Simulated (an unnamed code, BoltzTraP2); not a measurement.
## Carriers in Selenium

Aim: where do the bands of Selenium have their extrema, how heavy are electrons and holes, and what Seebeck coefficient follows?

Main program and level: unnamed code; DFT PBE, scalar-relativistic, plane waves, PAW.

## (1) Starting point

The structure is trigonal, space group P3_221 (No. 154). Conventional cell: a = 4.355 Å, b = 4.355 Å, c = 4.949 Å, α = 90.00°, β = 90.00°, γ = 120.00°. Nearest to Se lie 2 Se at 2.32 Å.

## (2) A first look on a coarse mesh

A coarse mesh with broad smearing shows cheaply whether there is a gap and how far the cell is from rest. The later settings follow from it.

The input, input.yaml:

```yaml
crystal:
  lattice:
    - [4.35517, 0.0, 0.0]
    - [-2.177585, 3.771688, 0.0]
    - [0.0, 0.0, 4.94945]
  atoms:
    - { symbol: Se, position: [0.217, 0.0, 0.166667] }
    - { symbol: Se, position: [0.0, 0.217, 0.833333] }
    - { symbol: Se, position: [0.783, 0.783, 0.5] }
kpoints:
  mp_grid: { grid: [6, 6, 4] }
hamiltonian:
  xc: pbe
scf:
  occupations: { method: gaussian, width: 0.05 }
output:
  forces: true
  stress: true
  eigenvalues: true
```

Command:

```console
> dft run input.yaml --threads 2 --pin off --max-ram 5120MiB --backend cpu --events-out ev --progress --plain --runs-dir out
```

Numbers of over 12 decimals in the logs are rounded to 6 here.

The log of the run:

```text
Warning: the atoms were moved onto the symmetric positions of the space group found under crystal.symmetry.tolerance 1.0e-5 (fractional; no operation is sought that the atoms, as they stand in a round, miss by more than twice it, and no atom is moved by as much as it), and the run uses the moved positions. Before a round's move an operation carried an atom to 3.30e-6 Å from where it should land, the largest such dist [...]
Engine: dft, x86_64-unknown-linux-gnu
Pseudopotentials: kind: paw
Pseudopotential: Se, paw, valence charge 16, recommended cutoff 420 eV (normal), Se.paw
Functional definition: PBE
  parameter kappa = 0.804
  parameter beta = 0.066725
  exchange = pbe_x(kappa = kappa, mu = beta*pi^2/3)
  correlation = pbe_c(beta = beta)
Crystal: 3 atoms, lattice volume = 81.301 Å³
Basis set: ecut = 420 eV, 1583 PW (Γ), exchange–correlation on 60×60×72 points (8 copies of the dense FFT grid, shifted against one another)
Bands: 29, of which v1, the nominal top of the filled ones, is band 24 counted from 1 (23 counted from 0)
Symmetry: 6 space group operations
Space group: P3221 (ITA 154), of the structure as read, at distance tolerance 4.3e-5 Å
k-points: 24 of 144 (time reversal used)
Non-local potential: Se, projectors of the file, l = 0: 2, l = 1: 2, l = 2: 3, l = 3: 1
PAW form: soft (Blöchl's): semilocal exchange-correlation on the pseudo side does not see the compensation charge
PAW one-centre angular grid: Se, 590 points (default); XC on 64 Gauss nodes
Initial density: superposition of atomic densities (neutral atoms: chi_scale 0, normalization atom), corrected by the library's trained network
Initial wavefunctions: pseudopotential atomic-orbital guess
Functional: x = pbe(κ = 0.804, μ = 0.219515), c = pbe(β = 0.066725)
SCF iter   1: F=—  HF=-16407.102318 eV  |F-HF|=—  |Δ(HF+E_count)|=         —  Δρ=1.38e-3  dr2=8.90e-4  ethr=1.77e-3  ⟨swp⟩=5.9  Hψ=2942  notcnv=0
preconditioner: auto → Resta (q_TF=auto, 2.499 Å⁻¹)  ε∞=3.7  [insulator: Δε(μ)=0.978 eV  Ē_g=10.644 eV  σ=0.050 eV  W_gap=1.00  n_scr=20 (ndim 8)  ℏωp=17.5 eV  f_vac=0.102  D(μ)=0.00/eV (n_scr^D=0)  ε∞_Penn≈3.7]
SCF iter   2: F=—  HF=-16407.102728 eV  |F-HF|=—  |Δ(HF+E_count)|=   4.10e-4  Δρ=8.23e-4  dr2=3.04e-4  ethr=1.85e-6  ⟨swp⟩=2.0  Hψ=1464  notcnv=0
SCF iter   3: F=—  HF=-16407.103098 eV  |F-HF|=—  |Δ(HF+E_count)|=   3.70e-4  Δρ=2.87e-4  dr2=4.67e-5  ethr=6.33e-7  ⟨swp⟩=3.0  Hψ=1248  notcnv=0
automatic band count: iteration 3 solves 28 bands in place of 29: the levels show a gap, and the empty bands left out lie too high to hold charge; the band table lists the bands solved (type scf.n_extra_bands for more)
SCF iter   4: F=—  HF=-16407.103168 eV  |F-HF|=—  |Δ(HF+E_count)|=   6.96e-5  Δρ=6.28e-5  dr2=2.03e-6  ethr=9.72e-8  ⟨swp⟩=2.0  Hψ=888  notcnv=0
SCF iter   5: F=—  HF=-16407.103170 eV  |F-HF|=—  |Δ(HF+E_count)|=   1.81e-6  Δρ=1.39e-5  dr2=1.62e-7  ethr=4.23e-9  ⟨swp⟩=2.0  Hψ=1248  notcnv=0
SCF iter   6: F=-16407.103170 eV  HF=-16407.103170 eV  |F-HF|=1.58e-8  |Δ(HF+E_count)|=   3.53e-7  Δρ=4.56e-6  dr2=1.95e-8  ethr=2.08e-10  ⟨swp⟩=5.1  Hψ=2544  notcnv=0
SCF 1 converged in 6 iterations: F = -16407.103170 eV  dr2 = 1.95e-8
  greatest PAW one-centre occupation: 1.000 electrons in one spin orbital (limit 2), on the Se atom at site 1 (counted from 0), in its partial waves of l = 2
SCF converged after 6 iterations
Free energy (F): -16407.103170 eV
Harris-Foulkes:  -16407.103170 eV  (|F-HF|=1.58e-8)
Internal energy: -16407.103170 eV  (E = F + TS)
E sigma→0 (E₀):  -16407.103170 eV
Fermi energy:    7.488439 eV
--- Per-component energies (eV) ---
  E_band       = -1223.906432
  E_kinetic    = 354.261285
  E_local      = -7804.880243  (includes V_loc(G=0)·N_el)
  E_nonlocal   = -1783.530201
  E_hartree    = 3825.131477
  E_xc         = -312.001366
  E_vxc        = -293.541536  (∫ρ·V_xc dr)
  E_paw        = -5735.542582  (= ΣΔE_a)
  E_vpaw       = 653.517674  (= ΣTr[D̂ρ^β])
  E_aug_tail   = -0.001808  (compensation charges beyond the density's cutoff)
  E_ewald      = -4950.539731
  E_smearing   = -0.000000  (= −TS)
  E_closure    = -0.000000  (closes the sum)
  Σ components = -16407.103170   (vs F -16407.103170, Δ=0.00e0)
--- Forces (eV/Å), atoms counted from 1 ---
  atom   1  Se     1.14443953    -0.00000000     0.00000000
  atom   2  Se    -0.57221976     0.99111370    -0.00000000
  atom   3  Se    -0.57221976    -0.99111370    -0.00000000
  max |Σ_I F_I| component: 2.22e-16 eV/Å
--- Stress (GPa, compression-positive) ---
        4.599454       0.000000       0.000000
        0.000000       4.599454      -0.000000
        0.000000       0.000000       7.404252
  P = ⅓ Tr σ = 5.5344 GPa (55.344 kbar)
--- Band table (eV; the first three rows and the last of 24) ---
  k-point 0: bands = [... 20 lower, 3.2034, 4.8092, 4.8092, 6.5862, 9.0504, 9.0504, 9.4346, 13.0124]
  k-point 1: bands = [... 20 lower, 3.3397, 5.0135, 5.2657, 6.1289, 8.6024, 8.6363, 8.9584, 13.7470]
  k-point 2: bands = [... 20 lower, 3.4999, 5.4281, 5.4281, 5.7756, 8.2782, 8.4195, 8.4195, 13.1378]
  k-point 23: bands = [... 20 lower, 1.9747, 5.8164, 6.7746, 6.7746, 7.9779, 9.9522, 9.9522, 13.5171]
```

It took 0.69 s on 2 threads of AMD EPYC 9R45, shared host; peak memory 0.38 GiB; 1.3 s of CPU time.

The column dr2 measures how far the density is from self-consistency, as an energy; F and HF (Harris–Foulkes) agree once it is small.

A gap read on the k-mesh alone can miss the band edges.

This step gave:

| Item | Value |
| --- | --- |
| free energy | -16407.1032 eV |
| pressure | 5.534 GPa |
| energy per atom | -5469.0344 eV |
| volume per atom | 27.10 Å³ |
| VBM k | 0, -0.5, -0.5 |
| CBM k | 0.3333, 0.3333, -0.5 |
| gap on the ground-state mesh | 0.9800 eV |
| direct gap on the ground-state mesh | 1.203 eV |

Force by atom:

| atom | x (eV/Å) | y (eV/Å) | z (eV/Å) | size |
| --- | --- | --- | --- | --- |
| Se1 | 1.14 | 0.00 | 0.00 | 1.14 |
| Se2 | -0.57 | 0.99 | 0.00 | 1.14 |
| Se3 | -0.57 | -0.99 | 0.00 | 1.14 |

The cell starts compressed (5.5 GPa), and the mesh shows a gap of 0.98 eV.

## (3) Run at the given cell

The cell keeps its given size, so that the results do not carry the functional's error in volume. The ions relax in it.

input.yaml, the sections that differ from step 2:

```yaml
kpoints:
  mp_grid: { grid: [9, 9, 6] }
scf:
  occupations: { method: gaussian, width: 0.02 }
output:
  forces: true
  stress: true
  eigenvalues: true
  populations: true
  write_density: true
  write_potential: true
  elf: true
  volumetric_format: npy
relax:
  adjacent_minimum: "off"
  f_tol: 0.001
  max_steps: 60
# crystal, hamiltonian: as in step 2
```

The log of the run:

```text
[...]
Warning: output.stress: scf.convergence.dr2_threshold = 1e-9 eV (the default of a walk held to its f_tol) is looser than the 3e-10 eV advised for a printed stress (1e-10 eV for each atom of the cell: 3). What an SCF threshold leaves in a stress goes as its square root, and in the free energy as the threshold itself, and one threshold admits the most on a small cell: [figures from the program's tests cut] Every solve  [...]
[...]
Crystal: 3 atoms, lattice volume = 81.301 Å³
Basis set: ecut = 420 eV, 1583 PW (Γ), exchange–correlation on 60×60×72 points (8 copies of the dense FFT grid, shifted against one another)
Bands: 29, of which v1, the nominal top of the filled ones, is band 24 counted from 1 (23 counted from 0)
Symmetry: 6 space group operations
[...]
k-points: 62 of 486 (time reversal used)
[...]
SCF iter   1: F=—  HF=-16407.103999 eV  |F-HF|=—  |Δ(HF+E_count)|=         —  Δρ=1.40e-3  dr2=9.04e-4  ethr=1.77e-3  ⟨swp⟩=6.2  Hψ=7856  notcnv=0
[...]
SCF iter   6: F=-16407.104855 eV  HF=-16407.104855 eV  |F-HF|=1.58e-8  |Δ(HF+E_count)|=   3.81e-7  Δρ=4.66e-6  dr2=2.05e-8  ethr=2.08e-10  ⟨swp⟩=11.1  Hψ=11572  notcnv=0
SCF 1 converged in 6 iterations: F = -16407.104855 eV  dr2 = 2.05e-8
[...]
relax step   1: F+E_penalty+E_count = -16407.10485510 eV  Δ(F+E_penalty+E_count) = +0.000e0 eV  max|allowed force component| = 1.144e0 eV/Å  Δτ_max = 0.0000 Å  (6 SCF iters, dr2 threshold 1.00e-7 eV, accepted)
[...]
iter 1 solved again at ethr=1.53e-5 eV; its pass at ethr=3.10e-3 eV (dr2=7.33e-3 eV) is discarded
[...]
SCF iter   5: F=-16407.209945 eV  HF=-16407.209944 eV  |F-HF|=5.63e-7  |Δ(HF+E_count)|=   1.00e-5  Δρ=1.71e-5  dr2=2.62e-7  ethr=1.70e-8  ⟨swp⟩=10.6  Hψ=15542  notcnv=0
SCF 2 converged in 5 iterations: F = -16407.209945 eV  dr2 = 2.62e-7
[...]
relax step   2: F+E_penalty+E_count = -16407.20994485 eV  Δ(F+E_penalty+E_count) = -1.051e-1 eV  max|allowed force component| = 1.329e-1 eV/Å  Δτ_max = 0.0575 Å  (5 SCF iters, dr2 threshold 8.17e-5 eV, accepted)
SCF iter   1: F=—  HF=-16407.211797 eV  |F-HF|=—  |Δ(HF+E_count)|=         —  Δρ=5.46e-4  dr2=1.59e-4  ethr=3.44e-6  ⟨swp⟩=3.0  Hψ=3842  notcnv=0  defer=62
[...]
SCF iter   4: F=-16407.211786 eV  HF=-16407.211786 eV  |F-HF|=2.76e-7  |Δ(HF+E_count)|=   6.58e-7  Δρ=2.06e-5  dr2=2.19e-7  ethr=2.30e-9  ⟨swp⟩=13.9  Hψ=16566  notcnv=0
SCF 3 converged in 4 iterations: F = -16407.211786 eV  dr2 = 2.19e-7
relax step   3: F+E_penalty+E_count = -16407.21178614 eV  Δ(F+E_penalty+E_count) = -1.841e-3 eV  max|allowed force component| = 1.283e-2 eV/Å  Δτ_max = 0.0085 Å  (4 SCF iters, dr2 threshold 1.10e-6 eV, accepted)
[...]
relax step   4: F+E_penalty+E_count = -16407.21180433 eV  Δ(F+E_penalty+E_count) = -1.819e-5 eV  max|allowed force component| = 2.178e-4 eV/Å  Δτ_max = 0.0009 Å  (4 SCF iters, dr2 threshold 1.03e-8 eV, accepted)
[...]
SCF iter   3: F=-16407.211804 eV  HF=-16407.211804 eV  |F-HF|=1.13e-10  |Δ(HF+E_count)|=   5.59e-9  Δρ=3.73e-7  dr2=9.41e-11  ethr=2.08e-12  ⟨swp⟩=4.2  Hψ=8840  notcnv=0
SCF 5 converged in 3 iterations: F = -16407.211804 eV  dr2 = 9.41e-11
relax step   5: F+E_penalty+E_count = -16407.21180434 eV  Δ(F+E_penalty+E_count) = -1.597e-9 eV  max|allowed force component| = 2.232e-4 eV/Å  Δτ_max = 0.0000 Å  (3 SCF iters, accepted)
SCF converged after 3 iterations
Free energy (F): -16407.211804 eV
[...]
Internal energy: -16407.211804 eV  (E = F + TS)
E sigma→0 (E₀):  -16407.211804 eV
Fermi energy:    7.484908 eV
[...]
--- Forces (eV/Å), atoms counted from 1 ---
  atom   1  Se     0.00022325    -0.00000000    -0.00000000
  atom   2  Se    -0.00011162     0.00019334     0.00000000
  atom   3  Se    -0.00011162    -0.00019334    -0.00000000
  max |Σ_I F_I| component: 4.86e-17 eV/Å
--- Stress (GPa, compression-positive) ---
        0.842002       0.000000       0.000000
       -0.000000       0.842002       0.000000
        0.000000       0.000000       2.364964
  P = ⅓ Tr σ = 1.3497 GPa (13.497 kbar)
--- Band table (eV; the first three rows and the last of 62) ---
  k-point 0: bands = [... 20 lower, 3.2221, 4.9768, 4.9768, 6.5098, 8.7212, 8.7212, 8.9189, 13.2597, ... 1 higher]
  k-point 1: bands = [... 20 lower, 3.4652, 4.9469, 5.2532, 6.3255, 8.4797, 8.5449, 8.6654, 13.8403, ... 1 higher]
  k-point 2: bands = [... 20 lower, 3.6194, 5.0988, 5.6531, 5.8723, 8.0902, 8.2441, 8.2887, 13.4623, ... 1 higher]
  k-point 61: bands = [... 20 lower, 1.9884, 6.0753, 6.7477, 6.7477, 8.0005, 9.4883, 9.4883, 13.7345, ... 1 higher]
--- Relaxed structure (5 steps of the walk, 5 accepted, 0 SCFs on fresh bases) ---
  F+E_penalty+E_count = -16407.21180434 eV   max|allowed force component| = 2.232e-4 eV/Å
  atoms:
    - { symbol: Se, position: [0.232376, 0, 0.166667] }
    - { symbol: Se, position: [1.3877787807814457e-17, 0.232376, 0.833333] }
    - { symbol: Se, position: [0.767624, 0.767624, 0.5] }
--- Löwdin populations: 3 sites ---
  site symbol       q [e]
     0     Se     15.9535
     1     Se     15.9535
     2     Se     15.9535
  spilling = 0.002904 (of n_electrons = 48.000000)
```

Wall time 9 s (2 threads); peak memory 0.48 GiB.

The steps of the relaxation:

| step | energy less that of the first step (eV) | largest force component (eV/Å) |
| --- | --- | --- |
| 1 | 0.0000 | 1.1435 |
| 2 | -0.1051 | 0.1329 |
| 3 | -0.1069 | 0.0128 |
| 4 | -0.1069 | 0.0002 |
| 5 | -0.1069 | 0.0002 |

The run keeps the 6 symmetry operations that it works with, so distortions that break them were not tested.

The atoms that moved most (Å):

| atom | dx | dy | dz | length |
| --- | --- | --- | --- | --- |
| Se2 | -0.033 | 0.058 | 0.000 | 0.067 |
| Se1 | 0.067 | 0.000 | 0.000 | 0.067 |
| Se3 | -0.033 | -0.058 | 0.000 | 0.067 |

Final coordinates:

```xyz
3
Lattice="4.3552 0.0000 0.0000 -2.1776 3.7717 0.0000 0.0000 0.0000 4.9494" Properties=species:S:1:pos:R:3 pbc="T T T"
Se    1.0120    0.0000    0.8249
Se   -0.5060    0.8764    4.1245
Se    1.6716    2.8952    2.4747
```

Numbers from this step:

```
free energy                         : -16407.2118 eV
pressure                            : 1.350 GPa
energy per atom                     : -5469.0706 eV
VBM k                               : 0.1111, 0.4444, -0.5
CBM k                               : 0, 0, -0.5
gap on the ground-state mesh        : 1.020 eV
direct gap on the ground-state mesh : 1.253 eV
```

Valence density in the ac plane at fractional y = 0.000, with atoms of Se within 0.2 Å of it. It is the smooth field of the valence electrons, not physical close to the nuclei.

Ten steps, logarithmic in the rise over the least value, from '0' (0 e/Å³) to '9' (34 e/Å³), each cell a mean:
```
11111000001111
11100000001222
11000000001222
11000000001222
11000000001122
11000000001122
11000000001222
11000000001222
11110000001111
12222100000111
12455310000001
24798420000001
24898521000001
13676310000001
12333210000011
```
Columns run along a (4.4 Å), rows up along c (4.9 Å). Atoms in or near the plane, at fractional coordinates: Se at (0.23, 0.17).

Electrostatic potential energy in the ac plane at fractional y = 0.000, with atoms of Se within 0.2 Å of it. With pseudopotentials it is smooth inside the atoms' cores, unlike the true potential.

Values in eV, 15 rows by 14 columns, each cell a mean:
```
  3   4   3   2   3   6   9  10  11  10   7   3   0   0
  1   5   7   8   9  10  10  11  11   9   5  -3  -9  -7
  0   6   9  10  11  11  11  11  10   8   3  -5 -11  -9
  3   7  10  11  11  11  11  11  10   8   5  -1  -5  -3
  5   8  10  11  11  11  11  11  10   9   6   3   1   1
  4   7  10  11  11  11  11  11  10   9   6   1  -2  -1
  1   6   9  10  11  11  11  11  10   8   4  -4  -9  -8
  0   5   8   9  10  10  11  11  11   9   4  -5 -10  -9
  2   5   6   6   7   8  10  11  11   9   6   0  -4  -3
  4   0  -7  -9  -7   0   6  10  11  10   9   7   5   4
  0 -10 -12 -10 -11 -11   0   8  10  11  10   9   8   6
 -5 -13  -5  -1  -3 -12  -6   7  10  11  11  10   9   6
 -7 -13  -3   0  -2 -11  -8   7  10  11  11  11   9   6
 -2 -12  -9  -6  -8 -12  -3   8  10  11  11  10   9   7
  3  -5 -12 -13 -12  -5   4   9  11  11  10   8   7   6
```
Columns run along a (4.4 Å; values clipped at the 3rd and 97th percentile), rows up along c (4.9 Å). Atoms in or near the plane, at fractional coordinates: Se at (0.23, 0.17).

ELF in the ac plane at fractional y = 0.000, with atoms of Se within 0.2 Å of it. It is the smooth field of the valence electrons, not physical close to the nuclei.

Ten even steps from '0' (0.01) to '9' (0.81), each cell a mean:
```
77777631279987
65443211489987
64311001488887
65210000257887
75210000135788
65210000246788
64210001478887
65322101489987
66665421389987
78888862148877
78778984113455
67435996200124
66324997200024
78657995112335
78889973136766
```
Columns run along a (4.4 Å), rows up along c (4.9 Å). Atoms in or near the plane, at fractional coordinates: Se at (0.23, 0.17).

(Continued in part 2 of 3.)

[Launcher and loader lines and one remark on files are left out of these logs.]

[Logs are printed without paths, hosts, clocks, repeated set-up lines and the standing remarks that a program may print on its own settings, such as how far it seeks lower states.]

[Hosts, paths, dates, database ids (printed as entryN), source tags and the programs' standing remarks are cut or masked in the printed files.]
